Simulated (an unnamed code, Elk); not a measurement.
# Second-order optical response of RbLuSeS (model structure)

Aim: the second-order susceptibility of RbLuSeS (model structure), which has no centre of inversion. The cell was made here by substitution or stacking, whether or not such a phase is known. It was built so: 1 of the 2 Se atoms of the cell replaced by S in the R-3m structure of RbLuSe2. The cell is first relaxed with the unnamed code.

Method: DFT, LDA, all-electron APW+lo, Dirac cores, scalar-relativistic bands, independent-particle optical response without local fields, in Elk 11.2.3 (patched build).

## Step 1: The starting structure

Symmetry: R3m, No. 160, trigonal system. Conventional cell: a = 4.043 Å, b = 4.043 Å, c = 23.121 Å, α = 90.00°, β = 90.00°, γ = 120.00°. Nearest to Lu lie 3 S at 2.78 Å and 3 Se at 2.78 Å. Nearest to Rb lie 3 Se at 3.31 Å and 3 S at 3.31 Å. Nearest to Se lie 3 Lu at 2.78 Å and 3 Rb at 3.31 Å. Nearest to S lie 3 Lu at 2.78 Å and 3 Rb at 3.31 Å. 1 of the 2 Se atoms of the cell replaced by S in the R-3m structure of RbLuSe2. Farther neighbours and most contacts between anions are not listed.

## Step 2: Relaxation

The structure was built or cut out here, so it is relaxed before any spectrum is computed.

This step: DFT, LDA, plane-wave PAW, default files, scalar-relativistic, relaxation (unnamed code).

Input file input.yaml:

```yaml
crystal:
  lattice:
    - [2.02161893, 1.16718224, 7.70709377]
    - [-2.02161893, 1.16718224, 7.70709377]
    - [0.0, -2.33436447, 7.70709377]
  atoms:
    - { symbol: Lu, position: [0.5, 0.5, 0.5] }
    - { symbol: Rb, position: [0.0, 0.0, 0.0] }
    - { symbol: Se, position: [0.23179, 0.23179, 0.23179] }
    - { symbol: S, position: [0.76821, 0.76821, 0.76821] }
kpoints:
  mp_grid: { grid: [7, 7, 7] }
scf:
  occupations: { method: fermi_dirac, width: 0.05 }
hamiltonian:
  xc: lda
output:
  forces: true
  stress: true
relax:
  f_tol: 0.02
  max_steps: 50
  cell: {}
```

Launch:

```
$ dft run input.yaml --threads 2 --pin off --max-ram 5120MiB --backend cpu --events-out ev --progress --plain --runs-dir out
```

Numbers of over 12 decimals in the logs are rounded to 6 here.

Log:

```text
[...]
cell:  # Å, volume = 102.9803 Å³
    - [1.979377, 1.142794, 7.587636]
    - [-1.979377, 1.142794, 7.587636]
    - [0, -2.285588, 7.587636]
  atoms:
    - { symbol: Lu, position: [0.496729, 0.496729, 0.496729] }
    - { symbol: Rb, position: [0.00215785, 0.00215785, 0.00215785] }
    - { symbol: Se, position: [0.231871, 0.231871, 0.231871] }
    - { symbol: S, position: [0.769243, 0.769243, 0.769243] }
[key lines of the parts left out:]
SCF converged after 7 iterations
Free energy (F): -23923.755015 eV
Fermi energy:    9.130278 eV
P = ⅓ Tr σ = 0.0096 GPa (0.096 kbar)
```

Elapsed: 50 s, on 2 threads of Arm Neoverse V2, shared host; peak memory 0.46 GiB.

Step by step:

| step | energy less that of the first step (eV) | largest force component (eV/Å) | pressure (GPa) | volume (Å³) |
| --- | --- | --- | --- | --- |
| 1 | 0.0000 | 0.9493 | -2.99 | 109.11 |
| 2 | 0.0129 | 1.3369 | 1.92 | 101.64 |
| 3 | -0.1130 | 0.0692 | -0.32 | 103.78 |
| 4 | -0.1141 | 0.0653 | -0.05 | 102.94 |
| 5 | -0.1145 | 0.0085 | 0.01 | 102.98 |
| 6* | -0.1138 | 0.0086 | 0.01 | 102.98 |

Relaxation steps marked * repeat the geometry before them on a plane-wave basis chosen anew for their cell, so energy and pressure can jump there. Relaxation step 2 was tried and not accepted.

The run keeps the 6 symmetry operations that it works with, so distortions that break them were not tested.

```csv
"conventional cell, symmetrised",before,after,change
a (Å),4.043,3.959,-2.1 %
b (Å),4.043,3.959,-2.1 %
c (Å),23.121,22.763,-1.5 %
volume (Å³/atom),27.28,25.75,-5.6 %
```

The atoms that moved most (Å, as changes of fractional coordinates times the final cell):

```csv
atom,dx,dy,dz,length
Lu1,0.000,0.000,-0.074,0.074
Rb2,0.000,0.000,0.049,0.049
S4,0.000,0.000,0.024,0.024
```

Final coordinates:

```xyz
4
Lattice="1.9794 1.1428 7.5876 -1.9794 1.1428 7.5876 0.0000 -2.2856 7.5876" Properties=species:S:1:pos:R:3 pbc="T T T"
Lu    0.0000    0.0000   11.3070
Rb    0.0000    0.0000    0.0491
Se    0.0000    0.0000    5.2781
S     0.0000    0.0000   17.5102
```

The relaxation ends with a largest force component of 0.0086 eV/Å and a pressure of 0.01 GPa.

## Step 3: Ground state

First the ground state: is it a metal or has it a gap?

This step: DFT, LDA, all-electron APW+lo, Dirac cores, scalar-relativistic bands, ground state (Elk 11.2.3 (patched build)).

Input file elk.in:

```
tasks
  0
  120

xctype
  3

nempty
  10

lorbcnd
  .true.

rgkmax
  7.0

swidth
  0.0018375

maxscl
  100

epsengy
  1e-05

sppath
  './'

avec
  3.7404809877 2.1595677082 14.3385531714
  -3.7404809877 2.1595677082 14.3385531714
  0.0000000000 -4.3191354072 14.3385531729

atoms
  4
  'Lu.in'
  1
  0.4967288538 0.4967288538 0.4967288538   0.000 0.000 0.000
  'Rb.in'
  1
  0.0021578470 0.0021578470 0.0021578470   0.000 0.000 0.000
  'Se.in'
  1
  0.2318707827 0.2318707827 0.2318707827   0.000 0.000 0.000
  'S.in'
  1
  0.7692425165 0.7692425165 0.7692425165   0.000 0.000 0.000

ngridk
  6 6 6

vkloff
  0.2500 0.5000 0.6250
```

Launch:

```
$ OMP_NUM_THREADS=2 elk
```

Log:

```text
┌─────────────────────────┐
│ Elk code version 11.2.3 │
└─────────────────────────┘

All units are atomic (Hartree, Bohr, etc.)

┌─────────────────────────────────────────────────┐
│ Ground-state run starting from atomic densities │
└─────────────────────────────────────────────────┘

Lattice vectors :
   3.740480988       2.159567708       14.33855317
  -3.740480988       2.159567708       14.33855317
   0.000000000      -4.319135407       14.33855317

Reciprocal lattice vectors :
  0.8398900205      0.4849107295      0.1460673944
[...]
interstitial                :    6.052229729
 muffin-tins (core leakage)
  species : 1 (Lu)
[...]
species : 2 (Rb)
[...]
species : 3 (Se)
   atom 1                    :    32.60729809     (  0.5847526105E-04)
  species : 4 (S)
   atom 1                    :    14.58351753     (  0.6441135441E-04)
 total in muffin-tins        :    151.9477703
 total calculated charge     :    157.9973747
 total charge                :    158.0000000
 error                       :   0.2625298133E-02

┌──────────────────────────────┐
│ Self-consistent loop stopped │
└──────────────────────────────┘

Wrote STATE.OUT
[key lines of the parts left out:]
total energy                :     -20375.606967087
```

This step gave:

| Quantity | Value |
| --- | --- |
| total energy | -20376 Ha |
| Fermi energy | 5.103 eV |
| DOS at the Fermi level | 2.93e-8 states/eV/cell |
| gap on the k-mesh | 1.738 eV |
| direct gap on the mesh | 2.586 eV |

There is a gap, 1.74 eV on this mesh (points off the mesh can give less).

## Step 4: Independent particles

With the density converged, the vertical transitions are summed over the zone.

This step: DFT, LDA, all-electron APW+lo, Dirac cores, scalar-relativistic bands, independent-particle optical response without local fields (Elk 11.2.3 (patched build)).

elk.in, as its differences from that of step 3:

```diff
@@ -1,4 +1,7 @@
 tasks
-  0
-  120
+  121
+
+optcomp
+  1 1
+  3 3
 
@@ -17,9 +20,7 @@
 swidth
-  0.0018375
+  0.0036749
 
-maxscl
-  100
-
-epsengy
-  1e-05
+wplot
+  400 100 0
+  0.0 1.10248
```

Launch:

```
$ OMP_NUM_THREADS=2 elk
```

Log:

```text
┌─────────────────────────────────┐
│ Elk code version 11.2.3 started │
└─────────────────────────────────┘

┌────────────────────┐
│ Current task : 121 │
└────────────────────┘
Info(checkmt): changed muffin-tin radius of species 1 (Lu) from   2.8000 to   2.7881
Info(checkmt): changed muffin-tin radius of species 3 (Se) from   2.4000 to   2.3898

Info(findsymcrys): atomic basis shift (lattice) :
  0.5032711462      0.5032711462      0.5032711462
See GEOMETRY.OUT for new atomic positions

Info(dielectric):
 dielectric tensor written to EPSILON_ij.OUT
 optical conductivity written to SIGMA_ij.OUT
 for components
  i = 1, j = 1
  i = 3, j = 3

┌──────────────────┐
│ Elk code stopped │
└──────────────────┘
```

Numbers from this step:

- electronic dielectric constant ε∞, mean over x, y and z (by symmetry where fewer were run): 6.468

The Im ε has structure finer than the step of the table below, so its rows give means over 0.5 eV, whole bins alone (the curve runs from 0 to 23.6 eV). Peaks (eV: height): E ∥ x 3.30: 11.3, 7.05: 8.37; E ∥ z 3.30: 5.21, 4.20: 5.05, 6.08: 7.52, 7.35: 8.07.

Sum at mesh points, not converged in k; values under the direct gap are tails of Lorentzian lines. Im ε against photon energy; means over each step:

```
photon energy (eV)   E ∥ x   E ∥ z
               0.5  0.0303  0.0196
               1.0  0.0695  0.0438
               1.5   0.136  0.0811
               2.0   0.302   0.163
               2.5    1.74   0.771
               3.0    7.59    3.01
               3.5    8.16    4.48
               4.0    4.62    4.77
               4.5    4.13    4.45
               5.0    4.64    4.13
               5.5    5.27    6.05
               6.0    7.12    7.36
               6.5    7.32    6.62
               7.0    7.94    7.38
               7.5    6.04    7.54
               8.0    4.06    6.25
               8.5    3.22    4.81
               9.0    2.81    3.45
               9.5    2.62    3.19
              10.0    2.15    2.22
              10.5    1.81    1.86
              11.0    1.47    1.31
              11.5    1.38    1.09
              12.0    1.35    1.02
              12.5    1.32   0.988
              13.0    1.34    1.06
              13.5    1.26   0.914
              14.0    1.32   0.832
              14.5    1.53    1.07
              15.0    1.54    1.38
              15.5    1.38    1.32
              16.0    1.25    1.35
              16.5    1.23    1.24
              17.0    1.12    1.07
              17.5   0.968   0.794
              18.0   0.897   0.830
              18.5   0.841   0.980
              19.0   0.701   0.885
              19.5   0.597   0.775
              20.0   0.596   0.872
              20.5   0.501   0.828
              21.0   0.417   0.523
              21.5   0.428   0.381
              22.0   0.464   0.324
              22.5   0.482   0.317
              23.0   0.471   0.288
```

## Step 5: Second-harmonic generation

χ(2) couples two photons to one and vanishes in a crystal with a centre of inversion.

This step: DFT, LDA, all-electron APW+lo, Dirac cores, scalar-relativistic bands, independent-particle second-harmonic generation (Elk 11.2.3 (patched build)).

elk.in, as its differences from that of step 4:

```diff
@@ -1,7 +1,9 @@
 tasks
-  121
+  125
 
 optcomp
-  1 1
-  3 3
+  1 1 2
+  1 1 3
+  3 1 1
+  3 3 3
 
@@ -23,4 +25,4 @@
 wplot
-  400 100 0
-  0.0 1.10248
+  240 100 0
+  0.0 0.2205
```

Launch:

```
$ OMP_NUM_THREADS=2 elk
```

Log:

```text
┌─────────────────────────────────┐
│ Elk code version 11.2.3 started │
└─────────────────────────────────┘

Info(elk): several copies of Elk may be running in this path
(this could be intentional, or result from a previous crash,
 or arise from an incorrect MPI compilation)

┌────────────────────┐
│ Current task : 125 │
└────────────────────┘
Info(checkmt): changed muffin-tin radius of species 1 (Lu) from   2.8000 to   2.7881
Info(checkmt): changed muffin-tin radius of species 3 (Se) from   2.4000 to   2.3898

Info(findsymcrys): atomic basis shift (lattice) :
  0.5032711462      0.5032711462      0.5032711462
See GEOMETRY.OUT for new atomic positions

Info(nonlinopt):
 Following the convention in Phys. Rev. B 48, 11705 (1993) and
 Phys. Rev. B 53, 10751 (1996), the second-order response
 functions χ_II(-2ω;ω,ω), η_II(-2ω;ω,ω) and i/2ω σ_II(-2ω;ω,ω)
 were written to the files CHI_II_2WWW_abc.OUT,
 ETA_II_2WWW_abc.OUT and SIGMA_II_2WWW_abc.OUT, respectively

 The total second-order response function χ(-2ω;ω,ω) was
 written to the file CHI_2WWW_abc.OUT

 This was done for Cartesian components :
  a = 1, b = 1, c = 2
  a = 1, b = 1, c = 3
  a = 3, b = 1, c = 1
  a = 3, b = 3, c = 3

┌──────────────────┐
│ Elk code stopped │
└──────────────────┘
```

Numbers from this step:

| Property | Result |
| --- | --- |
| largest chi(2) component at low energy | 31.21 pm/V |
| largest chi(2) at a resonance | 483.8 pm/V |

Sum at mesh points, not converged in k. |χ(2)(−2ω;ω,ω)| against pump photon energy:

```csv
pump photon energy (eV),xxy (pm/V),xxz (pm/V),zxx (pm/V),zzz (pm/V)
0.5,46.6,36.5,34.3,14.3
1.0,119,66.1,50.6,22.4
1.5,448,250,177,71.0
2.0,214,157,84.3,34.8
2.5,109,139,225,55.6
3.0,61.3,61.2,198,39.8
3.5,43.4,24.9,17.6,4.87
4.0,44.6,12.4,57.3,19.4
4.5,40.8,8.88,46.6,27.4
5.0,31.4,6.35,40.6,17.3
5.5,29.8,4.29,23.4,15.4
```

## Step 6: Outcome

| Item | Value |
| --- | --- |
| electronic dielectric constant ε∞, mean over x, y and z (by symmetry where fewer were run) (independent particles) | 6.47 |
| largest chi(2) component at low energy (second-harmonic generation, xxz) | 31.2 pm/V |

**Reading.** The largest component at low energy is 31.2 pm/V; the highest resonance of the components run reaches 484 pm/V on the program's fine grid, a height that hangs on mesh and broadening. Excitons and phonon-assisted transitions are missing, and so are local fields; LDA gaps are as a rule too small, which pulls the onset down and ε∞ up. Spin-orbit coupling is left out although heavy atoms are present. The curves end at 24 eV, about where the summed bands run out. In the base run the sum runs over mesh points 0.31 Å⁻¹ apart with no interpolation, so peaks are partly noise of the mesh, and static values can be far off. The mesh is shifted off Γ, so gaps read from it can miss the band edges. These are independent-particle sums without local fields or excitons, and a gap that is too small makes χ(2) too large. The shifted mesh holds no −k partners, which leaves spurious terms in χ(2) at low energy. Second-order sums converge slowly in k, and this mesh is coarse, so single components can be off by a large factor. Besides steps told in other documents, this task had 4 steps that ran out of time; those not told in a step above aren't shown.

[Machine, clock and banner lines and Python warnings are left out of the logs.]

[Logs are printed without paths, hosts, clocks, repeated set-up lines and the standing remarks that a program may print on its own settings, such as how far it seeks lower states.]

[Hosts, paths, dates, database ids (printed as entryN), source tags and the programs' standing remarks are cut or masked in the printed files.]
